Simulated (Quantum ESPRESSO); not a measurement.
# Bands by layer and vacuum level of bilayer TlF, part 2 of 3

Aim: the bands that angle-resolved photoemission would see on bilayer TlF, and the vacuum level.

Quantum ESPRESSO 7.5; DFT, PBE, plane waves, ultrasoft GBRV pseudopotentials, scalar-relativistic (the session's first sound run).

So far. Step 2 (The crystal that the slab is cut from): At this level the gap is 2.05 eV on the k-mesh of the self-consistent run, which can miss the band edges. Step 3 (Relaxation): Moves this large partly reflect the lattice, which isn't this functional's own: the parent crystal stands at 1.2 GPa.

## Step 7: Bands by layer

The bands are solved at chosen points on the fixed potential, and their plane-wave coefficients give each state's share by layer.

The input, bands.in:

```
&control
  calculation = 'bands'
  prefix = 'pes'
  outdir = './tmp'
  pseudo_dir = './pp'
  verbosity = 'high'
/
&system
  ibrav = 0
  nat = 4
  ntyp = 2
  ecutwfc = 40.0
  ecutrho = 200.0
  occupations = 'smearing'
  nbnd = 28
  smearing = 'fd'
  degauss = 0.00147
/
&electrons
  conv_thr = 2.4e-08
  mixing_beta = 0.3
  electron_maxstep = 120
  mixing_mode = 'local-TF'
  diago_full_acc = .true.
/
ATOMIC_SPECIES
Tl 204.3800 tl_pbe_v1.2.uspp.F.UPF
F 18.9984 f_pbe_v1.4.uspp.F.UPF
CELL_PARAMETERS angstrom
 3.803999890 0.000000000 0.000000000
 0.000000000 3.803999890 0.000000000
 0.000000000 0.000000000 18.059999200
ATOMIC_POSITIONS crystal
Tl 0.000000000 0.000000000 0.587230510
F 0.500000000 0.500000000 0.550218970
Tl 0.500000000 0.500000000 0.412769490
F 0.000000000 0.000000000 0.449781030
K_POINTS crystal
48
 0.50000000 0.50000000 0.00000000 1
 0.47500000 0.47500000 0.00000000 1
 0.45000000 0.45000000 0.00000000 1
 0.42500000 0.42500000 0.00000000 1
 0.40000000 0.40000000 0.00000000 1
 0.37500000 0.37500000 0.00000000 1
 ! [... 40 more points ...]
 0.50000000 0.42857143 0.00000000 1
 0.50000000 0.46428571 0.00000000 1
```

Run with:

```console
$ OMP_NUM_THREADS=1 mpirun -n 4 pw.x -nk 4 -in bands.in > bands.out
```

The job ended after 27 s (4 MPI ranks of Intel Xeon 6975P-C (Granite Rapids), shared host; 1.8 min of CPU time).

A(k,E), total over k along the path and E. Zero: valence-band maximum.

Ten even steps from '0' (0.0 eV⁻¹) to '9' (5.0 eV⁻¹), each cell a mean:
```
543125796421112531220000025555
000335641112222153224555552000
446786212221112233331000014554
886433542012221023200000001578
000010014433333444400000154000
000000000123332100153235410000
000000000000000000003420000000
000000000000000000000000000000
000000000000000000000000000000
000000000000000000000000000000
000000000000000000000000000000
000000000000000000000000000000
011333322111111122355555553100
554333332222222223200000012455
000122222332123432333333321000
566666678889998999999888765655
654333333334443210000000245667
676200000000000000000000001466
001554322333333221000000255200
000001333332223345555555300000
000000000000000000000000000000
000000000000000000000000000000
```
Columns: k along the path (Å⁻¹) from 0 to 2.82; rows upwards: E (eV) from -5.55 to 7.11.

A(k,E), top over k along the path and E. Zero: valence-band maximum.

Ten even steps from '_' (0.01 eV⁻¹) to '@' (2.18 eV⁻¹), each cell a mean:
```
====--..::--++%%==::..______..==::________________::++++++++
______----****--______......__..==....::==++++++**++::______
==++**%%@@**::__________________::------..________..==**++==
@@@@##==----++==::______________..--::______________..**%%@@
________..____..--==----::----======++__________..++++______
__________________..::::--::::..____..++--::==**==..________
________________________________________--==::______________
____________________________________________________________
____________________________________________________________
____________________________________________________________
____________________________________________________________
____________________________________________________________
__..::--------::::..............::::==************++==::..__
++++==----------::::::::::::::::::--::____________..::==++++
______..::::::::::----::..::--==--::--------------::..______
**************####%%%%@@@@@@%%@@@@@@%%%%%%%%######++++++****
**++------------------======--::..______________::==++++****
**##**::____________________________________________..==****
____..==++==--::::--------------::..____________::++++::____
__________..----------::::::----==++++++++++++++--__________
____________________________________________________________
____________________________________________________________
```
Columns: k along the path (Å⁻¹) from 0 to 2.82; rows upwards: E (eV) from -5.55 to 7.11.

A(k,E), middle over k along the path and E. Zero: valence-band maximum.

Values in eV⁻¹, 12 rows by 16 columns, each cell a mean:
```
0.34 0.27 0.20 0.32 0.22 0.09 0.09 0.10 0.19 0.07 0.11 0.22 0.26 0.31 0.33 0.36
0.38 0.36 0.42 0.28 0.07 0.04 0.04 0.04 0.08 0.17 0.17 0.09 0.06 0.10 0.29 0.38
0.03 0.08 0.12 0.14 0.24 0.23 0.21 0.22 0.25 0.31 0.13 0.02 0.10 0.23 0.15 0.03
0.01 0.01 0.01 0.01 0.01 0.02 0.05 0.03 0.01 0.01 0.16 0.26 0.19 0.02 0.01 0.01
0.01 0.01 0.01 0.01 0.01 0.01 0.01 0.01 0.01 0.01 0.01 0.01 0.01 0.01 0.01 0.01
0.01 0.01 0.01 0.01 0.01 0.01 0.01 0.01 0.01 0.01 0.01 0.01 0.01 0.01 0.01 0.01
0.03 0.07 0.15 0.15 0.09 0.05 0.04 0.04 0.06 0.14 0.28 0.31 0.29 0.21 0.06 0.03
0.25 0.25 0.25 0.31 0.39 0.34 0.24 0.27 0.41 0.34 0.18 0.14 0.14 0.17 0.26 0.25
0.72 0.93 0.96 1.09 1.21 1.36 1.53 1.46 1.25 1.22 1.24 1.22 1.21 1.20 0.95 0.68
1.07 0.79 0.41 0.19 0.10 0.11 0.17 0.13 0.07 0.05 0.04 0.04 0.05 0.13 0.75 1.13
0.03 0.09 0.39 0.42 0.39 0.33 0.26 0.30 0.39 0.44 0.46 0.46 0.47 0.47 0.13 0.03
0.01 0.01 0.01 0.02 0.02 0.02 0.02 0.02 0.02 0.02 0.03 0.03 0.02 0.01 0.01 0.01
```
Columns: k along the path (Å⁻¹) from 0 to 2.82; rows upwards: E (eV) from -5.55 to 7.11.

Peaks of A(k,E) at the labelled points: for each region the eleven nearest the zero at most, each over 6 % of that point's highest, and the highest may be left out; weight and spread sum the levels within three half widths or 0.3 eV, so near peaks share levels. Peaks of the spectral function, the first 40 of 65 rows:

```tsv
point	weight on	E (eV)	A (1/eV)	weight near the peak	rms spread of levels (eV)
M	total	-2.77	10.1	4	0.07
M	total	-2.65	10.13	4	0.07
M	total	-1.99	8.182	2	0
M	total	-0.57	7.98	2	0
M	total	5.39	14.82	4	0.021
M	total	7.11	7.897	2	0
M	top	-2.77	4.216	1.627	0.07
M	top	-2.65	4.023	1.627	0.07
M	top	-1.99	3.74	0.917	0
M	top	-0.57	3.702	0.928	0
M	top	5.39	7.143	1.929	0.021
M	top	7.11	3.374	0.854	0
M	middle	-2.77	3.64	1.368	0.07
M	middle	-2.65	3.27	1.368	0.07
M	middle	-1.99	2.685	0.657	0
M	middle	-0.57	1.12	0.278	0
M	middle	5.39	1.63	0.437	0.021
M	middle	7.11	1.952	0.496	0
Γ	total	-4.15	4.064	1	0
Γ	total	-3.47	4.05	1	0
Γ	total	-2.09	9.508	3	0.056
Γ	total	-1.63	8.3	2	0
Γ	total	-0.45	4.013	1	0
Γ	total	4.03	4.117	1	0
Γ	total	4.45	4.159	1	0
Γ	total	5.37	4.002	1	0
Γ	total	6.43	4.035	1	0
Γ	total	7.19	4.029	1	0
Γ	top	-4.15	1.786	0.439	0
Γ	top	-3.47	1.83	0.452	0
Γ	top	-2.09	4.026	1.229	0.054
Γ	top	-1.63	3.742	0.905	0
Γ	top	-0.45	1.689	0.421	0
Γ	top	4.03	1.707	0.415	0
Γ	top	4.45	1.792	0.435	0
Γ	top	5.37	0.281	0.065	0
Γ	top	6.43	0.714	0.176	0
Γ	top	7.19	1.077	0.268	0
Γ	middle	-4.15	0.809	0.198	0
Γ	middle	-3.47	0.748	0.182	0
```

States with weight above 0.08 nearest the zero at M of the zone, within the window kept, -4.2 to 7.2 eV (levels that the program groups as degenerate share a row):

```tsv
E (eV)	weight, total	weight, top	weight, middle
-2.78	2.00	0.85	0.75
-2.64	2.00	0.78	0.62
-1.99	2.00	0.92	0.66
-0.57	2.00	0.93	0.28
5.36	2.00	0.97	0.18
5.41	2.00	0.96	0.25
7.10	2.00	0.85	0.50
```

States with weight above 0.08 nearest the zero at Γ of the zone, within the window kept, -4.2 to 7.2 eV (levels that the program groups as degenerate share a row):

```tsv
E (eV)	weight, total	weight, top	weight, middle
-4.15	1.00	0.44	0.20
-3.48	1.00	0.45	0.18
-2.20	1.00	0.36	0.34
-2.08	2.00	0.87	0.77
-1.63	2.00	0.91	0.72
-0.44	1.00	0.42	0.22
4.02	1.00	0.41	0.17
4.45	1.00	0.43	0.10
5.36	1.00	0.07	0.04
6.44	1.00	0.18	0.06
```

States with weight above 0.08 nearest the zero at X of the zone, within the window kept, -4.2 to 7.2 eV (levels that the program groups as degenerate share a row):

```tsv
E (eV)	weight, total	weight, top	weight, middle
-4.18	2.00	0.86	0.54
-1.74	2.00	0.76	0.72
-1.55	2.00	0.88	0.78
0.00	2.00	0.95	0.35
3.63	2.00	0.92	0.31
6.18	2.00	0.88	0.35
```

## Step 8: With spin–orbit coupling: self-consistent run

This step: DFT, PBE, plane waves, norm-conserving PseudoDojo pseudopotentials, with spin-orbit coupling (Quantum ESPRESSO 7.5).

Spin–orbit coupling splits and shifts levels of heavy atoms, so the bands are solved again with spinors.

The input, scf.in:

```
&control
  calculation = 'scf'
  prefix = 'pes'
  outdir = './tmp'
  pseudo_dir = './pp'
  tprnfor = .true.
/
&system
  ibrav = 0
  nat = 4
  ntyp = 2
  ecutwfc = 84.0
  ecutrho = 336.0
  occupations = 'smearing'
  nbnd = 56
  smearing = 'fd'
  degauss = 0.00147
  noncolin = .true.
  lspinorb = .true.
/
&electrons
  conv_thr = 2.4e-08
  mixing_beta = 0.3
  electron_maxstep = 120
  mixing_mode = 'local-TF'
/
ATOMIC_SPECIES
Tl 204.3800 Tl.upf
F 18.9984 F.upf
CELL_PARAMETERS angstrom
 3.803999890 0.000000000 0.000000000
 0.000000000 3.803999890 0.000000000
 0.000000000 0.000000000 18.059999200
ATOMIC_POSITIONS crystal
Tl 0.000000000 0.000000000 0.587230510
F 0.500000000 0.500000000 0.550218970
Tl 0.500000000 0.500000000 0.412769490
F 0.000000000 0.000000000 0.449781030
K_POINTS automatic
8 8 1 0 0 0
```

Run with:

```console
$ OMP_NUM_THREADS=1 mpirun -n 4 pw.x -nk 4 -in scf.in > scf.out
```

It took 4.1 min on 4 MPI ranks; 16 min of CPU time.

Numbers from this step:

| Property | Result |
| --- | --- |
| free energy | -4645.1773 eV |
| Fermi energy | 0.03516 eV |
| gap on the k-mesh | 3.471 eV |

## Step 9: With spin–orbit coupling: planar potential

The input, pp.in:

```
&inputpp
  prefix = 'pes'
  outdir = './tmp'
  filplot = 'v.dat'
  plot_num = 11
/
```

The input, average.in:

```
1
v.dat
1.0
400
3
3.779
```

Run with:

```console
$ OMP_NUM_THREADS=1 pp.x -in pp.in > pp.out
$ OMP_NUM_THREADS=1 average.x < average.in > average.out
```

Run time: 2.9 s. Hardware: 1 MPI rank.

This step gave:

| Item | Value |
| --- | --- |
| ionisation potential, upper face | 5.733 eV |
| upper vacuum level less the lowest empty level (Kohn–Sham affinity) | 2.263 eV |
| ionisation potential, lower face | 5.733 eV |

From the valence-band maximum. The planar mean, electrostatic potential by z:

z (Å), planar mean, electrostatic potential (eV) and a bar from the least value:
```
        0       5.73 ##############################
        1       5.73 ##############################
        2       5.73 ##############################
        3       5.73 ##############################
        4       5.73 ##############################
        5       5.69 ##############################
        6       5.10 ############################
        7      -2.73 #########
        8      -6.34 
        9       5.61 ##############################
       10      -5.91 #
       11      -3.54 #######
       12       4.99 ############################
       13       5.69 ##############################
       14       5.73 ##############################
       15       5.73 ##############################
       16       5.73 ##############################
       17       5.73 ##############################
       18       5.73 ##############################
```

## Step 10: With spin–orbit coupling

The bands are solved at chosen points on the fixed potential.

bands.in, as its differences from that of step 7:

```diff
@@ -11,8 +11,10 @@
   ntyp = 2
-  ecutwfc = 40.0
-  ecutrho = 200.0
+  ecutwfc = 84.0
+  ecutrho = 336.0
   occupations = 'smearing'
-  nbnd = 28
+  nbnd = 56
   smearing = 'fd'
   degauss = 0.00147
+  noncolin = .true.
+  lspinorb = .true.
 /
@@ -26,4 +28,4 @@
 ATOMIC_SPECIES
-Tl 204.3800 tl_pbe_v1.2.uspp.F.UPF
-F 18.9984 f_pbe_v1.4.uspp.F.UPF
+Tl 204.3800 Tl.upf
+F 18.9984 F.upf
 CELL_PARAMETERS angstrom
@@ -38,3 +40,3 @@
 K_POINTS crystal
-48
+61
  0.50000000 0.50000000 0.00000000 1
@@ -45,4 +47,4 @@
  0.37500000 0.37500000 0.00000000 1
- ! [... 40 more points ...]
- 0.50000000 0.42857143 0.00000000 1
- 0.50000000 0.46428571 0.00000000 1
+ ! [... 53 more points ...]
+ 0.50000000 0.47500000 0.00000000 1
+ 0.50000000 0.50000000 0.00000000 1
```

Run with:

```console
$ OMP_NUM_THREADS=1 mpirun -n 4 pw.x -nk 4 -in bands.in > bands.out
```

Run time: 6 min. Hardware: 4 MPI ranks; 24 min of CPU time.

This step gave:

```yaml
gap_on_the_path: 3.462 eV
least_direct_gap_on_the_path: 3.465 eV
valence_top_on_path: 0.009 eV
```

Electronic bands along the path, in eV, zero at the valence-band maximum; v1 is the highest filled band, c1 the lowest empty one:

```tsv
point	v4	v3	v2	v1
M	-0.55	-0.55	-0.55	-0.55
halfway	-0.63	-0.63	-0.14	-0.14
Γ	-1.63	-1.63	-0.45	-0.45
halfway	-0.91	-0.91	-0.32	-0.32
X	0.00	0.00	0.00	0.00
halfway	-0.23	-0.23	-0.20	-0.20
M	-0.55	-0.55	-0.55	-0.55
```

## Step 11: Before relaxation: self-consistent run

This step: DFT, PBE, plane waves, ultrasoft GBRV pseudopotentials, scalar-relativistic (Quantum ESPRESSO 7.5).

The unrelaxed cell shows how much of the result comes from relaxation.

The input, scf.in:

```
&control
  calculation = 'scf'
  prefix = 'pes'
  outdir = './tmp'
  pseudo_dir = './pp'
  tprnfor = .true.
/
&system
  ibrav = 0
  nat = 4
  ntyp = 2
  ecutwfc = 40.0
  ecutrho = 200.0
  occupations = 'smearing'
  nbnd = 28
  smearing = 'fd'
  degauss = 0.00147
/
&electrons
  conv_thr = 2.4e-08
  mixing_beta = 0.3
  electron_maxstep = 120
  mixing_mode = 'local-TF'
/
ATOMIC_SPECIES
Tl 204.3800 tl_pbe_v1.2.uspp.F.UPF
F 18.9984 f_pbe_v1.4.uspp.F.UPF
CELL_PARAMETERS angstrom
 3.804000000 0.000000000 0.000000000
 0.000000000 3.804000000 0.000000000
 0.000000000 0.000000000 18.060000000
ATOMIC_POSITIONS crystal
Tl 0.000000000 0.000000000 0.584717608
F 0.500000000 0.500000000 0.584717608
Tl 0.500000000 0.500000000 0.415282392
F 0.000000000 0.000000000 0.415282392
K_POINTS automatic
8 8 1 0 0 0
```

Run with:

```console
$ OMP_NUM_THREADS=1 mpirun -n 4 pw.x -nk 4 -in scf.in > scf.out
```

It took 18 s on 4 MPI ranks.

This step gave:

| Item | Value |
| --- | --- |
| free energy | -5269.8719 eV |
| Fermi energy | -0.05544 eV |
| gap on the k-mesh | 2.841 eV |

## Step 12: Before relaxation: planar potential

pp.in is that of step 9.

average.in is that of step 9.

Run with:

```console
$ OMP_NUM_THREADS=1 pp.x -in pp.in > pp.out
$ OMP_NUM_THREADS=1 average.x < average.in > average.out
```

Elapsed: 2.9 s, on 1 MPI rank.

This step gave:

* ionisation potential, upper face: 5.138 eV
* upper vacuum level less the lowest empty level (Kohn–Sham affinity): 2.328 eV
* ionisation potential, lower face: 5.138 eV
* gap on the path: 2.81 eV

From the valence-band maximum. The planar mean, electrostatic potential by z:

```tsv
z (Å)	planar mean, electrostatic potential (eV)
0	5.14
1	5.14
2	5.14
3	5.14
4	5.14
5	5.11
6	4.68
7	-4.15
8	-4.31
9	3.96
10	-3.18
11	-5.36
12	4.59
13	5.11
14	5.14
15	5.14
16	5.14
17	5.14
18	5.14
```

## Step 13: Projected DOS and spectra

The input, projwfc.in:

```
&projwfc
  prefix = 'pes'
  outdir = './tmp'
  filpdos = 'pes'
  ngauss = 0
  degauss = 0.00882
  DeltaE = 0.05
  Emin = -30.06
  Emax = 11.94
/
```

Run with:

```console
$ OMP_NUM_THREADS=1 mpirun -n 4 projwfc.x -in projwfc.in > projwfc.out
```

Wall time 1.4 s (4 MPI ranks); 4.6 s of CPU time.

Numbers from this step:

```yaml
gap_from_the_dos_mesh: 2.841 eV
share_of_occupied_states_in_no_projected_shell: 0.0015 of the occupied states in the window
```

(Part 2 of 3 ends here.)

[Logs are printed without paths, hosts, clocks, repeated set-up lines and the standing remarks that a program may print on its own settings, such as how far it seeks lower states.]

[Hosts, paths, dates, database ids (printed as entryN), source tags and the programs' standing remarks are cut or masked in the printed files.]

[Maps of the electrostatic potential energy from the unnamed code leave out the sawtooth potential of an applied field or a dipole correction, so their vacuum need not be flat; work functions include it.]
